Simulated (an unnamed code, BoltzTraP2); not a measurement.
# TlBr: band edges, effective masses and transport, part 4 of 4

Aim: where do the bands of TlBr have their extrema, how heavy are electrons and holes, and what Seebeck coefficient follows?

unnamed code; DFT LDA, scalar-relativistic, plane waves, PAW.

So far, hole density-of-states mass at 300 K (m_e): step 10 (transport from the interpolated bands) 0.858.

**11. The same bands in BoltzTraP2**

BoltzTraP2 reads the same dense bands, as an independent check.

This step: DFT LDA, scalar-relativistic, plane waves, PAW; rigid bands, constant relaxation time (BoltzTraP2 26.3.1).

On the command line:

```bash
btp2 -vv -n 2 interpolate -m 10 -e -0.1 -E 0.1 boltztrap.boltztrap
btp2 -vv -n 2 integrate interpolation.bt2 300:801:250
```

Numbers of over 12 decimals in the logs are rounded to 6 here.

What it wrote:

```text
[... loader messages cut ...]
INFO    │ successfully loaded a VASP calculation
INFO    │ Fermi energy: 0.236445
INFO    │ Number of independent second-order linear response tensors: 3
INFO    │ Nvalence (before BANDANA) = 40.0
INFO    │ BANDANA output
INFO    │ 14 0.072424 0.146493 True
INFO    │ 15 0.072424 0.148628 True
INFO    │ 16 0.095511 0.153632 True
INFO    │ 17 0.095511 0.153971 True
INFO    │ 18 0.137460 0.195602 True
INFO    │ 19 0.144146 0.204314 True
INFO    │ 20 0.268576 0.377803 True
INFO    │ 21 0.282998 0.394558 True
INFO    │ 22 0.306491 0.421996 True
INFO    │ 23 0.330159 0.427141 True
INFO    │ Nvalence (after BANDANA chops off low and high lying bands) = 12.0
INFO    │ there are 399 irreducible k points in the input
INFO    │ 3990 irreducible k points have been requested
INFO    │ 8 unique rotations
INFO    │ 31920 total k points in the sphere
INFO    │ 4406 irreducible k points have been generated
INFO    │ the interpolation took 0.516 s
INFO    │ about to save the results to <dir>
INFO    │ saving the results took 0.157 s
INFO    │ successfully loaded a BT2 calculation
INFO    │ Fermi energy: 0.236445
INFO    │ sucessfully loaded interpolation.bt2
INFO    │ rebuilding the bands took 0.946 s
INFO    │ computing the DOS took 0.47 s
INFO    │ smoothing the DOS took 0.000579 s
INFO    │ Temperatures: [300. 550. 800.]
INFO    │ Fermi level from DFT: 0.236445
INFO    │ Refined Fermi level: 0.236119
INFO    │ Intrinsic chemical potential for each T: [0.23611892 0.23611892 0.23611892]
INFO    │ Chemical potentials: [0.09490682 0.09538149 0.09585615 0.09633081 0.09680547 0.09728014
INFO    │  ...
INFO    │ computing the FD moments took 0.141 s
INFO    │ trace output file: interpolation.trace
INFO    │ conductivity/seebeck output file: interpolation.condtens
INFO    │ Hall coefficient output file: interpolation.halltens
INFO    │ JSON output file: interpolation.btj
```

Run time: 5.3 s. Hardware: 2 threads of Intel Xeon 6975P-C (Granite Rapids), shared host; peak memory 0.88 GiB.

Resolved: 1.6 or more steps of the interpolation mesh to the thermal or Fermi wavevector, and some 400 points in the thermal shell; interpolated between the rows of .condtens and .halltens to the stated doping. Transport, by row:

| T (K) | doping (cm^-3, + holes) | mu - E_VBM (eV) | S x (uV/K) | S y (uV/K) | S z (uV/K) | sigma/tau x (1/(Ω m s)) | sigma/tau y (1/(Ω m s)) | sigma/tau z (1/(Ω m s)) | kappa_e/tau x (W/(m K s)) | kappa_e/tau y (W/(m K s)) | kappa_e/tau z (W/(m K s)) | R_H xyz, B along z (cm³/C) | resolved by the mesh |
| --- | --- | --- | --- | --- | --- | --- | --- | --- | --- | --- | --- | --- | --- |
| 300 | -1.00e21 | 2.164 | -22.9 | -27.2 | -23 | 7.57e19 | 7.46e19 | 8.52e19 | 5.43e14 | 5.48e14 | 6.75e14 | -0.00609 | yes |
| 300 | -3.00e20 | 1.921 | -43.8 | -41.9 | -31.5 | 2.91e19 | 2.58e19 | 3.84e19 | 2.16e14 | 1.86e14 | 2.79e14 | -0.0208 | no |
| 300 | -1.00e20 | 1.79 | -75.5 | -78.1 | -69.4 | 1.07e19 | 9.15e18 | 1.50e19 | 7.59e13 | 6.34e13 | 1.12e14 | -0.0622 | no |
| 300 | -3.00e19 | 1.704 | -134 | -128.9 | -109.5 | 3.27e18 | 2.77e18 | 5.84e18 | 2.30e13 | 2.02e13 | 3.54e13 | -0.208 | no |
| 300 | -1.00e19 | 1.65 | -194.3 | -190.2 | -189.3 | 1.07e18 | 9.33e17 | 1.94e18 | 7.63e12 | 6.48e12 | 1.18e13 | -0.622 | no |
| 300 | -1.00e18 | 1.576 | -372.7 | -372.6 | -354.9 | 1.06e17 | 9.20e16 | 2.03e17 | 7.28e11 | 6.02e11 | 1.38e12 | -6.35 | no |
| 300 | 1.00e18 | 0.0761 | 440.5 | 419.7 | 420.9 | 6.43e16 | 3.91e16 | 1.56e17 | 3.70e11 | 2.04e11 | 8.74e11 | 6.3 | no |
| 300 | 1.00e19 | 0.0097 | 246.1 | 227.2 | 232.5 | 6.58e17 | 3.84e17 | 1.52e18 | 3.87e12 | 2.08e12 | 8.39e12 | 0.629 | no |
| 300 | 3.00e19 | -0.0329 | 160.6 | 145.1 | 147.1 | 2.02e18 | 1.10e18 | 4.49e18 | 1.24e13 | 6.30e12 | 2.58e13 | 0.21 | no |
| 300 | 1.00e20 | -0.1053 | 93.5 | 74.9 | 84.9 | 6.57e18 | 3.19e18 | 1.33e19 | 4.55e13 | 2.04e13 | 8.34e13 | 0.0627 | no |
| 300 | 3.00e20 | -0.2096 | 60.9 | 40.6 | 44.5 | 1.82e19 | 6.88e18 | 2.94e19 | 1.35e14 | 4.88e13 | 2.13e14 | 0.0204 | yes |
| 300 | 1.00e21 | -0.339 | 43.9 | 31.8 | 46.4 | 4.77e19 | 1.26e19 | 5.99e19 | 3.30e14 | 9.51e13 | 4.39e14 | 0.0048 | yes |
| 550 | -1.00e21 | 2.156 | -38.2 | -48.5 | -41.2 | 7.43e19 | 7.44e19 | 8.80e19 | 9.67e14 | 1.01e15 | 1.24e15 | -0.00606 | yes |
| 550 | -3.00e20 | 1.912 | -73.7 | -77.4 | -64.5 | 2.89e19 | 2.55e19 | 3.75e19 | 3.52e14 | 3.23e14 | 4.59e14 | -0.0208 | yes |
| 550 | -1.00e20 | 1.774 | -127.8 | -131.2 | -116.4 | 1.05e19 | 8.99e18 | 1.48e19 | 1.24e14 | 1.08e14 | 1.76e14 | -0.0623 | no |
| 550 | -3.00e19 | 1.675 | -205.1 | -206 | -185 | 3.22e18 | 2.74e18 | 5.09e18 | 3.81e13 | 3.38e13 | 5.73e13 | -0.208 | yes |
| 550 | -1.00e19 | 1.607 | -287.2 | -286.7 | -267 | 1.07e18 | 9.18e17 | 1.77e18 | 1.29e13 | 1.14e13 | 1.94e13 | -0.624 | yes |
| 550 | -1.00e18 | 1.49 | -478.3 | -477.5 | -457.4 | 1.07e17 | 9.18e16 | 1.81e17 | 1.30e12 | 1.14e12 | 1.98e12 | -6.25 | yes |
| 550 | 1.00e18 | 0.1765 | 528.4 | 500.3 | 505.5 | 6.45e16 | 3.34e16 | 1.36e17 | 7.58e11 | 3.12e11 | 1.33e12 | 6.33 | yes |
| 550 | 1.00e19 | 0.063 | 332.7 | 304.7 | 310.1 | 6.45e17 | 3.28e17 | 1.34e18 | 7.70e12 | 3.13e12 | 1.34e13 | 0.634 | yes |
| 550 | 3.00e19 | 0.0019 | 244.2 | 216.2 | 221.6 | 1.93e18 | 9.47e17 | 3.91e18 | 2.37e13 | 9.37e12 | 4.01e13 | 0.212 | yes |
| 550 | 1.00e20 | -0.0825 | 161.6 | 132 | 137.4 | 6.25e18 | 2.78e18 | 1.18e19 | 8.15e13 | 3.04e13 | 1.31e14 | 0.0635 | yes |
| 550 | 3.00e20 | -0.1868 | 112.7 | 81.8 | 86.6 | 1.70e19 | 6.24e18 | 2.71e19 | 2.34e14 | 8.00e13 | 3.60e14 | 0.0206 | yes |
| 550 | 1.00e21 | -0.3273 | 78.8 | 67 | 73.2 | 4.59e19 | 1.26e19 | 5.96e19 | 6.03e14 | 1.94e14 | 8.23e14 | 0.00502 | yes |
| 800 | -1.00e21 | 2.144 | -56.1 | -70.9 | -59.8 | 7.25e19 | 7.39e19 | 8.82e19 | 1.35e15 | 1.46e15 | 1.76e15 | -0.00602 | yes |
| 800 | -3.00e20 | 1.897 | -102.6 | -110.8 | -94.2 | 2.79e19 | 2.50e19 | 3.59e19 | 4.71e14 | 4.57e14 | 6.20e14 | -0.0208 | yes |
| 800 | -1.00e20 | 1.749 | -168.8 | -174.5 | -155.4 | 1.01e19 | 8.77e18 | 1.40e19 | 1.64e14 | 1.52e14 | 2.26e14 | -0.0624 | yes |
| 800 | -3.00e19 | 1.633 | -256.5 | -260.6 | -238.2 | 3.11e18 | 2.68e18 | 4.61e18 | 5.04e13 | 4.64e13 | 7.23e13 | -0.208 | yes |
| 800 | -1.00e19 | 1.546 | -344.9 | -348.3 | -325.2 | 1.04e18 | 8.98e17 | 1.59e18 | 1.70e13 | 1.56e13 | 2.46e13 | -0.624 | yes |
| 800 | -1.00e18 | 1.382 | -540 | -543 | -519.6 | 1.04e17 | 9.00e16 | 1.62e17 | 1.71e12 | 1.57e12 | 2.48e12 | -6.25 | yes |
| 800 | 1.00e18 | 0.3008 | 600.6 | 564.1 | 569.9 | 5.99e16 | 2.69e16 | 1.13e17 | 1.13e12 | 4.16e11 | 1.76e12 | 6.47 | yes |
| 800 | 1.00e19 | 0.1394 | 404.2 | 367.8 | 373.6 | 5.96e17 | 2.65e17 | 1.11e18 | 1.14e13 | 4.16e12 | 1.75e13 | 0.647 | yes |
| 800 | 3.00e19 | 0.058 | 314 | 277.8 | 283.4 | 1.77e18 | 7.71e17 | 3.25e18 | 3.41e13 | 1.24e13 | 5.23e13 | 0.216 | yes |
| 800 | 1.00e20 | -0.0424 | 224.9 | 189.2 | 194.3 | 5.73e18 | 2.32e18 | 9.92e18 | 1.12e14 | 4.06e13 | 1.70e14 | 0.0644 | yes |
| 800 | 3.00e20 | -0.1539 | 162.3 | 130.9 | 134.5 | 1.58e19 | 5.54e18 | 2.43e19 | 3.14e14 | 1.13e14 | 4.64e14 | 0.0208 | yes |
| 800 | 1.00e21 | -0.3039 | 114.8 | 106.8 | 101.5 | 4.35e19 | 1.26e19 | 5.73e19 | 8.51e14 | 3.00e14 | 1.12e15 | 0.00528 | yes |

Where its mesh resolves the carriers it lies within 3 µV/K of the own sums, in the mean over directions.

**12. What came out**

| Quantity | Value |
| --- | --- |
| gap | 1.635 eV, direct |
| valence-band maximum | k = (-0.5, 0.5, 0.38) |
| conduction-band minimum | k = (-0.5, 0.5, 0.37) |
| electron masses (mₑ) | 0.16, 0.242, 0.286 |
| electron valleys | 2 |
| hole masses (mₑ) | 0.206, 0.424, 0.586 |
| hole valleys | 2 |
| Seebeck coefficient at 300 K, n-type 1e19 cm⁻³ (x, y, z) | -193, -189, -178 µV/K |
| Seebeck coefficient at 300 K, p-type 1e19 cm⁻³ (x, y, z) | 247, 228, 230 µV/K |

What this shows: TlBr has a direct gap of 1.63 eV at this level, from k = (-0.5, 0.5, 0.38) to k = (-0.5, 0.5, 0.37), with conductivity masses of 0.22 mₑ (from the curvature) for electrons and 0.34 mₑ for holes. The conduction valley is anisotropic: its heaviest mass is 1.8 times its lightest. A second conduction valley lies only 0.082 eV higher and fills at high doping or temperature. At 1e20 cm⁻³ and 300 K the power factor over τ is larger for electrons, by a factor of 1.2; equal relaxation times are assumed, which favours heavy bands. BoltzTraP2 and the finer own interpolation differ by 1 µV/K in the median over 3 shared points, 2 at most. Between 1e17 and 1e18 cm⁻³ the Seebeck coefficient of holes falls by 198 µV/K, the (k/e) ln 10 = 198 µV/K a decade of a non-degenerate gas. The Lorenz number goes from 1.81 there (1.86 for one parabolic band at constant τ) to 2.42 at 1e21 cm⁻³, near the degenerate limit of 2.44, in 1e-8 V²/K². Semilocal functionals usually give gaps that are too small, and light masses that are too light along with them. Spin–orbit coupling is left out, which can shift and split bands of the heavier elements.

[Launcher and loader lines and one remark on files are left out of these logs.]

[Logs are printed without paths, hosts, clocks, repeated set-up lines and the standing remarks that a program may print on its own settings, such as how far it seeks lower states.]

[Hosts, paths, dates, database ids (printed as entryN), source tags and the programs' standing remarks are cut or masked in the printed files.]
